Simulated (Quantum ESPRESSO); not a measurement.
# Angle-resolved view of monolayer T-MgBr2, strain -4 %, part 2 of 2

Wanted: the bands by layer, the work function or ionisation potential, and valence spectra of monolayer T-MgBr2, strain -4 %.

Quantum ESPRESSO 7.5; DFT, PBEsol, plane waves, ultrasoft GBRV pseudopotentials, scalar-relativistic.

So far, gap on the k-mesh (eV): step 2 (self-consistent run) 4.89.

### Step 4. Bands by layer

The bands are solved at chosen points on the fixed potential, and their plane-wave coefficients give each state's share by layer.

The input, bands.in:

```
&control
  calculation = 'bands'
  prefix = 'pes'
  outdir = './tmp'
  pseudo_dir = './pp'
  verbosity = 'high'
/
&system
  ibrav = 0
  nat = 3
  ntyp = 2
  ecutwfc = 40.0
  ecutrho = 200.0
  occupations = 'smearing'
  nbnd = 20
  smearing = 'fd'
  degauss = 0.00147
/
&electrons
  conv_thr = 1.8e-08
  mixing_beta = 0.3
  electron_maxstep = 120
  mixing_mode = 'local-TF'
  diago_full_acc = .true.
/
ATOMIC_SPECIES
Br 79.9040 br_pbesol_v1.4.uspp.F.UPF
Mg 24.3050 mg_pbesol_v1.4.uspp.F.UPF
CELL_PARAMETERS angstrom
 3.657599840 0.000000000 0.000000000
 -1.828799920 3.167572900 0.000000000
 0.000000000 0.000000000 18.129998190
ATOMIC_POSITIONS crystal
Br 0.333333330 0.666666670 0.585877030
Mg 0.000000000 0.000000000 0.500000000
Br 0.666666670 0.333333330 0.414122970
K_POINTS crystal
48
 0.33333333 0.33333333 0.00000000 1
 0.31666667 0.31666667 0.00000000 1
 0.30000000 0.30000000 0.00000000 1
 0.28333333 0.28333333 0.00000000 1
 0.26666667 0.26666667 0.00000000 1
 0.25000000 0.25000000 0.00000000 1
 ! [... 40 more points ...]
 0.36666667 0.26666667 0.00000000 1
 0.35000000 0.30000000 0.00000000 1
```

Launch:

```
$ OMP_NUM_THREADS=1 mpirun -n 8 pw.x -nk 8 -in bands.in > bands.out
```

Log:

```text
[banner, memory and clock lines left out]
Program PWSCF v.7.5 starts

          URL

     Atomic positions and unit cell read from directory:
     ./tmp/pes.save/

     Message from routine setup:
     using ibrav=0 with symmetry is DISCOURAGED, use correct ibrav instead

     G-vector sticks info

     bravais-lattice index     =            0
     lattice parameter (alat)  =       6.9119  a.u.
     unit-cell volume          =    1417.4808 (a.u.)^3
     number of atoms/cell      =            3
     number of atomic types    =            2
     number of electrons       =        24.00
     number of Kohn-Sham states=           20
     kinetic-energy cutoff     =      40.0000  Ry
     charge density cutoff     =     200.0000  Ry
     Exchange-correlation= SLA  PW   PSX  PSC
                           (   1   4  10   8   0   0   0)

     celldm(1)=   6.911862  celldm(2)=   0.000000  celldm(3)=   0.000000
     celldm(4)=   0.000000  celldm(5)=   0.000000  celldm(6)=   0.000000

     crystal axes: (cart. coord. in units of alat)
               a(1) = (   1.000000   0.000000   0.000000 )
               a(2) = (  -0.500000   0.866025   0.000000 )
               a(3) = (   0.000000   0.000000   4.956802 )

     reciprocal axes: (cart. coord. in units 2 pi/alat)
               b(1) = (  1.000000  0.577351 -0.000000 )
               b(2) = (  0.000000  1.154701  0.000000 )
               b(3) = (  0.000000 -0.000000  0.201743 )

     PseudoPot. # 1 for Br read from file:
     ./pp/br_pbesol_v1.4.uspp.F.UPF
     Pseudo is Ultrasoft + core correction, Zval =  7.0
     Generated by new atomic code, or converted to UPF format
     Using radial grid of  879 points,  6 beta functions with:
                l(1) =   0
                l(2) =   0
                l(3) =   1
                l(4) =   1
                l(5) =   2
                l(6) =   2
     Q(r) pseudized with  8 coefficients,  rinner =    1.200   1.200   1.200
                                                       1.200   1.200

     PseudoPot. # 2 for Mg read from file:
     ./pp/mg_pbesol_v1.4.uspp.F.UPF
     Pseudo is Ultrasoft, Zval = 10.0
     Generated by new atomic code, or converted to UPF format
     Using radial grid of  821 points,  7 beta functions with:
                l(1) =   0
                l(2) =   0
                l(3) =   0
                l(4) =   1
                l(5) =   1
                l(6) =   2
                l(7) =   2
     Q(r) pseudized with  8 coefficients,  rinner =    1.200   1.200   1.200
                                                       1.200   1.200

     atomic species   valence    mass     pseudopotential
     Br                7.00    79.90400     Br( 1.00)
     Mg               10.00    24.30500     Mg( 1.00)

     12 Sym. Ops., with inversion, found

                                    s                        frac. trans.

      isym =  1     identity

 cryst.   s( 1) = (     1          0          0      )
                  (     0          1          0      )
                  (     0          0          1      )

 cart.    s( 1) = (  1.0000000 -0.0000000  0.0000000 )
                  (  0.0000000  1.0000000  0.0000000 )
                  (  0.0000000  0.0000000  1.0000000 )

      isym =  2     180 deg rotation - cart. axis [1,0,0]

 cryst.   s( 2) = (     1          0          0      )
                  (    -1         -1          0      )
                  (     0          0         -1      )

 cart.    s( 2) = (  1.0000000  0.0000000  0.0000000 )
                  (  0.0000000 -1.0000000  0.0000000 )
                  (  0.0000000  0.0000000 -1.0000000 )

      isym =  3     120 deg rotation - cryst. axis [0,0,1]

 cryst.   s( 3) = (     0          1          0      )
                  (    -1         -1          0      )
                  (     0          0          1      )

 cart.    s( 3) = ( -0.5000000 -0.8660258  0.0000000 )
[...]
isym =  4     120 deg rotation - cryst. axis [0,0,-1]

 cryst.   s( 4) = (    -1         -1          0      )
[...]
cart.    s( 4) = ( -0.5000000  0.8660258  0.0000000 )
[...]
isym =  5     180 deg rotation - cryst. axis [0,1,0]

 cryst.   s( 5) = (    -1         -1          0      )
[...]
cart.    s( 5) = ( -0.5000000 -0.8660258  0.0000000 )
[...]
isym =  6     180 deg rotation - cryst. axis [1,1,0]

 cryst.   s( 6) = (     0          1          0      )
[...]
cart.    s( 6) = ( -0.5000000  0.8660258  0.0000000 )
[...]
isym =  7     inversion

 cryst.   s( 7) = (    -1          0          0      )
[...]
cart.    s( 7) = ( -1.0000000  0.0000000  0.0000000 )
[...]
isym =  8     inv. 180 deg rotation - cart. axis [1,0,0]

 cryst.   s( 8) = (    -1          0          0      )
[...]
cart.    s( 8) = ( -1.0000000 -0.0000000  0.0000000 )
[...]
isym =  9     inv. 120 deg rotation - cryst. axis [0,0,1]

 cryst.   s( 9) = (     0         -1          0      )
[...]
cart.    s( 9) = (  0.5000000  0.8660258  0.0000000 )
[...]
isym = 10     inv. 120 deg rotation - cryst. axis [0,0,-1]

 cryst.   s(10) = (     1          1          0      )
[...]
3        Br     tau(   3) = (   0.5000000   0.2886750   2.0527256  )

   Crystallographic axes

     site n.     atom                  positions (cryst. coord.)
         1        Br     tau(   1) = (  0.3333333  0.6666667  0.5858770  )
         2        Mg     tau(   2) = (  0.0000000  0.0000000  0.5000000  )
         3        Br     tau(   3) = (  0.6666667  0.3333333  0.4141230  )

     number of k points=    48  Fermi-Dirac smearing, width (Ry)=  0.0015
                       cart. coord. in units 2pi/alat
        k(    1) = (   0.3333333   0.5773505   0.0000000), wk =   0.0416667
        k(    2) = (   0.3166667   0.5484830   0.0000000), wk =   0.0416667
        k(    3) = (   0.3000000   0.5196155   0.0000000), wk =   0.0416667
        k(    4) = (   0.2833333   0.4907480   0.0000000), wk =   0.0416667
        k(    5) = (   0.2666667   0.4618804   0.0000000), wk =   0.0416667
        k(    6) = (   0.2500000   0.4330129   0.0000000), wk =   0.0416667
        k(    7) = (   0.2333333   0.4041454   0.0000000), wk =   0.0416667
        k(    8) = (   0.2166667   0.3752779   0.0000000), wk =   0.0416667
        k(    9) = (   0.2000000   0.3464103   0.0000000), wk =   0.0416667
        k(   10) = (   0.1833333   0.3175428   0.0000000), wk =   0.0416667
[...]
cryst. coord.
[...]
k(   44) = (   0.4166667   0.1666667   0.0000000), wk =   0.0416667
        k(   45) = (   0.4000000   0.2000000   0.0000000), wk =   0.0416667
        k(   46) = (   0.3833333   0.2333333   0.0000000), wk =   0.0416667
        k(   47) = (   0.3666667   0.2666667   0.0000000), wk =   0.0416667
        k(   48) = (   0.3500000   0.3000000   0.0000000), wk =   0.0416667

     Dense  grid:    67703 G-vectors     FFT dimensions: (  32,  32, 160)

     Smooth grid:    48329 G-vectors     FFT dimensions: (  27,  27, 144)

     Dynamical RAM for                 wfc:       1.85 MB

     Dynamical RAM for     wfc (w. buffer):       1.85 MB

     Dynamical RAM for           str. fact:       2.07 MB

     Dynamical RAM for           local pot:       0.00 MB

     Dynamical RAM for          nlocal pot:       5.08 MB

     Dynamical RAM for                qrad:       3.03 MB

     Dynamical RAM for          rho,v,vnew:       6.85 MB

     Dynamical RAM for           G-vectors:       4.24 MB

     Dynamical RAM for          h,s,v(r/c):       0.07 MB

     Dynamical RAM for          <psi|beta>:       0.02 MB

     Dynamical RAM for                 psi:       3.70 MB

     Dynamical RAM for                hpsi:       3.70 MB

     Dynamical RAM for                spsi:       3.70 MB

     Dynamical RAM for      wfcinit/wfcrot:       3.71 MB

     Dynamical RAM for           addusdens:      27.63 MB

     The potential is recalculated from file :
     ./tmp/pes.save/charge-density

     negative rho (up, down):  8.029E-05 0.000E+00
     Starting wfcs are   13 randomized atomic wfcs +    7 random wfcs

     Band Structure Calculation
     Davidson diagonalization with overlap

     Computing kpt #:     1  of     6 on this pool

     Computing kpt #:     2  of     6 on this pool

     Computing kpt #:     3  of     6 on this pool

     Computing kpt #:     4  of     6 on this pool

     Computing kpt #:     5  of     6 on this pool

     Computing kpt #:     6  of     6 on this pool
     c_bands:  2 eigenvalues not converged

     ethr =  7.50E-11,  avg # of iterations =103.8

     End of band structure calculation

          k = 0.3333 0.5774 0.0000 (  6033 PWs)   bands (ev):

   -77.2341 -44.2010 -44.2010 -44.1873 -16.5574 -16.5574  -6.6632  -6.1839
    -6.1839  -5.6391  -4.4508  -4.4508   2.8888   4.2075   4.2075   6.5845
     6.7122   6.8280   6.8280   7.2574

          k = 0.3167 0.5485 0.0000 (  6053 PWs)   bands (ev):

   -77.2341 -44.2012 -44.2007 -44.1873 -16.5751 -16.5454  -6.6930  -6.2058
    -6.1393  -5.5953  -4.5042  -4.3991   2.8860   4.1594   4.2566   6.4855
     6.6775   6.7754   6.8111   7.2772

          k = 0.3000 0.5196 0.0000 (  6069 PWs)   bands (ev):

   -77.2341 -44.2014 -44.2003 -44.1873 -16.6006 -16.5384  -6.7480  -6.2542
    -6.0317  -5.4873  -4.5629  -4.3460   2.8868   4.0898   4.3245   6.3237
     6.5358   6.5978   6.8309   7.2424

          k = 0.2833 0.4907 0.0000 (  6057 PWs)   bands (ev):

   -77.2341 -44.2016 -44.2000 -44.1874 -16.6341 -16.5371  -6.7923  -6.2959
    -5.9009  -5.3460  -4.6217  -4.2943   2.9014   4.0121   4.3891   6.1397
     6.3555   6.3818   6.8378   7.1171

          k = 0.2667 0.4619 0.0000 (  6083 PWs)   bands (ev):

   -77.2341 -44.2016 -44.1997 -44.1874 -16.6758 -16.5422  -6.8126  -6.3142
    -5.7674  -5.1879  -4.6724  -4.2463   2.9349   3.9382   4.4290   5.9047
     6.1744   6.2350   6.7331   6.9380

          k = 0.2500 0.4330 0.0000 (  6077 PWs)   bands (ev):

[...]
6.0000   6.1521   6.5398   6.7051

          k = 0.2333 0.4041 0.0000 (  6079 PWs)   bands (ev):

[...]
5.8275   6.0531   6.3416   6.4388

          k = 0.2167 0.3753 0.0000 (  6073 PWs)   bands (ev):

[...]
5.6476   5.8820   6.1489   6.2014

          k = 0.2000 0.3464 0.0000 (  6065 PWs)   bands (ev):

[...]
5.4588   5.6960   5.8824   6.1027

          k = 0.1833 0.3175 0.0000 (  6051 PWs)   bands (ev):

[...]
5.2684   5.5624   5.6247   6.0673

[...]
k = 0.4167 0.4330 0.0000 (  6087 PWs)   bands (ev):

[...]
5.3871   6.9352   6.9738   7.2575

          k = 0.4000 0.4619 0.0000 (  6075 PWs)   bands (ev):

[...]
5.6886   6.9900   7.0178   7.2305

          k = 0.3833 0.4907 0.0000 (  6069 PWs)   bands (ev):

[...]
-5.7915  -5.3440  -4.5450  -4.3432   2.7891   4.1208   4.2856   5.6181
     6.0277   6.9564   7.0119   7.2797

          k = 0.3667 0.5196 0.0000 (  6065 PWs)   bands (ev):

   -77.2341 -44.2015 -44.2003 -44.1873 -16.5918 -16.5417  -6.7813  -6.2933
    -5.9817  -5.4820  -4.5316  -4.3695   2.8497   4.1939   4.2287   6.0312
     6.3641   6.8602   6.9797   7.3223

          k = 0.3500 0.5485 0.0000 (  6063 PWs)   bands (ev):

   -77.2341 -44.2012 -44.2006 -44.1873 -16.5733 -16.5466  -6.6985  -6.2179
    -6.1250  -5.5940  -4.4970  -4.4055   2.8810   4.1958   4.2217   6.4125
     6.6351   6.7974   6.8952   7.2938

     XML data file, pseudopotentials, collected wavefunctions

                                        0.00s GPU  (     619 calls)
```

Run time: 17 s. Hardware: 8 MPI ranks of AMD EPYC 7B13 (Zen 3), shared host.

A(k,E), total over k along the path and E. Zero: valence-band maximum.

Ten even steps from '0' (0.0 eV⁻¹) to '9' (4.5 eV⁻¹), each cell a mean:
```
654355556300000255320000014666
000123424677777744224343552000
233321132023333002542222100332
000000001200000230023321233000
000000000033233000000011100000
000000000000100000000000000000
000000000000000000000000000000
000000000000000000000000000000
000000000000000000000000000000
000000000000000000000000000000
000000000000000000000000000000
000000000000000000000000000000
000000000000000000000000000000
000000001357874432000000000000
000223487897579966644443320000
765577635644344564456667567767
003411253000000023332334475200
333434320000000002200000001433
774343000000000000133000000267
333333233333333333334433334443
000000000000000000000234332000
000000000000000000000000000000
```
Columns: k along the path (Å⁻¹) from 0 to 2.71; rows upwards: E (eV) from -4.77 to 7.65.

A(k,E), top over k along the path and E. Zero: valence-band maximum.

Ten even steps from '_' (0.00 eV⁻¹) to '@' (1.56 eV⁻¹), each cell a mean:
```
==----::==++======::__________..----::..____________--======
________..----::--++++========++==--::::--::--::--==..______
....::::......::..__::::--::::____::==--::::::::..____::::..
________________..::__________::::____..::::......::::______
____________________::::::::::______________....____________
____________________________________________________________
____________________________________________________________
____________________________________________________________
____________________________________________________________
____________________________________________________________
____________________________________________________________
____________________________________________________________
____________________________________________________________
________________..--++##%%##====--::________________________
______..::--==%%##%%@@##++##@@@@******==========--::________
****++++####**--++++----------==**==--++++******++**##**++**
____--==....::++--______________::------::------==**==::____
--------::----::__________________::::______________..==----
****==----::________________________..--::____________::++**
--------::::::::::::::::::::::::::::::----==----::--==------
__________________________________________..::----::..______
____________________________________________________________
```
Columns: k along the path (Å⁻¹) from 0 to 2.71; rows upwards: E (eV) from -4.77 to 7.65.

A(k,E), middle over k along the path and E. Zero: valence-band maximum.

Ten even steps from '0' (0.00 eV⁻¹) to '9' (0.93 eV⁻¹), each cell a mean:
```
986465322100000112221000015999
000134411111001112224444562000
445542131001110002442222101554
000000001100000220023321344000
000000000022122000000022100000
000000000000000000000000000000
000000000000000000000000000000
000000000000000000000000000000
000000000000000000000000000000
000000000000000000000000000000
000000000000000000000000000000
000000000000000000000000000000
000000000000000000000000000000
000000000001110000000000000000
000000011121112211100000000000
332111101111111111122223222223
000100111000000010011222342100
002222100000000001100000000210
442111000000000000011000000134
122223334434443434333211112221
000000000000000000000112111000
000000000000000000000000000000
```
Columns: k along the path (Å⁻¹) from 0 to 2.71; rows upwards: E (eV) from -4.77 to 7.65.

Peaks of A(k,E) at the labelled points: for each region the eleven nearest the zero at most, each over 6 % of that point's highest, and the highest may be left out; weight and spread sum the levels within three half widths or 0.3 eV, so near peaks share levels. Peaks of the spectral function, the first 40 of 66 rows:

| point | weight on | E (eV) | A (1/eV) | weight near the peak | rms spread of levels (eV) |
| --- | --- | --- | --- | --- | --- |
| K | total | -3.31 | 6.518 | 1 | 0 |
| K | total | -2.83 | 12.86 | 2 | 0 |
| K | total | -2.29 | 6.433 | 1 | 0 |
| K | total | -1.09 | 12.57 | 2 | 0 |
| K | total | 6.25 | 6.283 | 1 | 0 |
| K | total | 7.57 | 12.45 | 2 | 0 |
| K | top | -3.31 | 1.905 | 0.292 | 0 |
| K | top | -2.83 | 3.796 | 0.59 | 0 |
| K | top | -2.29 | 2.333 | 0.364 | 0 |
| K | top | -1.09 | 3.903 | 0.621 | 0 |
| K | top | 6.25 | 1.431 | 0.228 | 0 |
| K | top | 7.57 | 2.934 | 0.471 | 0 |
| K | middle | -3.31 | 0.672 | 0.103 | 0 |
| K | middle | -2.83 | 1.632 | 0.255 | 0 |
| K | middle | -1.09 | 1.191 | 0.189 | 0 |
| K | middle | 6.25 | 2.114 | 0.337 | 0 |
| K | middle | 7.57 | 3.932 | 0.632 | 0 |
| Γ | total | -3.53 | 6.371 | 1 | 0 |
| Γ | total | -1.07 | 6.367 | 1 | 0 |
| Γ | total | -0.31 | 12.99 | 2 | 0 |
| Γ | total | -0.01 | 12.81 | 4 | 0.152 |
| Γ | total | 4.89 | 6.3 | 1 | 0 |
| Γ | total | 6.05 | 6.434 | 1 | 0 |
| Γ | total | 6.79 | 8.107 | 2 | 0.042 |
| Γ | total | 6.85 | 8.158 | 2 | 0.042 |
| Γ | top | -3.53 | 1.588 | 0.249 | 0 |
| Γ | top | -1.07 | 1.89 | 0.296 | 0 |
| Γ | top | -0.31 | 4.487 | 0.69 | 0 |
| Γ | top | -0.01 | 4.669 | 1.42 | 0.152 |
| Γ | top | 4.89 | 1.831 | 0.291 | 0 |
| Γ | top | 6.05 | 1.977 | 0.308 | 0 |
| Γ | top | 6.85 | 2.236 | 0.461 | 0.039 |
| Γ | middle | -3.53 | 1.659 | 0.261 | 0 |
| Γ | middle | -1.07 | 0.472 | 0.075 | 0 |
| Γ | middle | -0.31 | 0.664 | 0.103 | 0 |
| Γ | middle | -0.01 | 0.363 | 0.158 | 0.144 |
| Γ | middle | 4.89 | 0.873 | 0.139 | 0 |
| Γ | middle | 6.05 | 0.467 | 0.073 | 0 |
| Γ | middle | 6.85 | 0.248 | 0.047 | 0.035 |
| M | total | -3.91 | 6.304 | 1 | 0 |

States with weight above 0.08 nearest the zero at K of the zone, within the window kept, -3.9 to 7.7 eV (levels that the program groups as degenerate share a row):

| E (eV) | weight, total | weight, top | weight, middle |
| --- | --- | --- | --- |
| -3.31 | 1.00 | 0.29 | 0.10 |
| -2.83 | 2.00 | 0.59 | 0.26 |
| -2.28 | 1.00 | 0.36 | 0.02 |
| -1.09 | 2.00 | 0.62 | 0.19 |
| 6.25 | 1.00 | 0.23 | 0.34 |
| 7.57 | 2.00 | 0.47 | 0.63 |

States with weight above 0.08 nearest the zero at Γ of the zone, within the window kept, -3.9 to 7.7 eV (levels that the program groups as degenerate share a row):

| E (eV) | weight, total | weight, top | weight, middle |
| --- | --- | --- | --- |
| -3.53 | 1.00 | 0.25 | 0.26 |
| -1.06 | 1.00 | 0.30 | 0.07 |
| -0.30 | 2.00 | 0.69 | 0.10 |
| 0.00 | 2.00 | 0.73 | 0.06 |
| 4.89 | 1.00 | 0.29 | 0.14 |
| 6.05 | 1.00 | 0.31 | 0.07 |
| 6.78 | 1.00 | 0.14 | 0.01 |
| 6.86 | 1.00 | 0.32 | 0.04 |

States with weight above 0.08 nearest the zero at M of the zone, within the window kept, -3.9 to 7.7 eV (levels that the program groups as degenerate share a row):

| E (eV) | weight, total | weight, top | weight, middle |
| --- | --- | --- | --- |
| -3.90 | 1.00 | 0.29 | 0.12 |
| -3.38 | 1.00 | 0.32 | 0.10 |
| -1.70 | 1.00 | 0.29 | 0.14 |
| -1.20 | 1.00 | 0.33 | 0.07 |
| -1.04 | 1.00 | 0.29 | 0.11 |
| -0.61 | 1.00 | 0.37 | 0.02 |
| 5.39 | 1.00 | 0.23 | 0.24 |
| 6.48 | 1.00 | 0.26 | 0.18 |
| 6.70 | 1.00 | 0.25 | 0.23 |

### Step 5. What came out

```json
{
 "ionisation potential": "7.02 eV",
 "electron affinity (Kohn–Sham)": "2.13 eV"
}
```

The valence top of monolayer T-MgBr2, strain -4 % lies 7.02 eV below the vacuum and the lowest empty level 2.13 eV. The gap on the path is direct at Γ. The strain counts from the parent's lattice, not from this functional's own. The affinity uses the Kohn–Sham gap, which is too small, so the true affinity is lower and the true ionisation potential usually higher.

[Logs are printed without paths, hosts, clocks, repeated set-up lines and the standing remarks that a program may print on its own settings, such as how far it seeks lower states.]

[Hosts, paths, dates, database ids (printed as entryN), source tags and the programs' standing remarks are cut or masked in the printed files.]

[Maps of the electrostatic potential energy from the unnamed code leave out the sawtooth potential of an applied field or a dipole correction, so their vacuum need not be flat; work functions include it.]
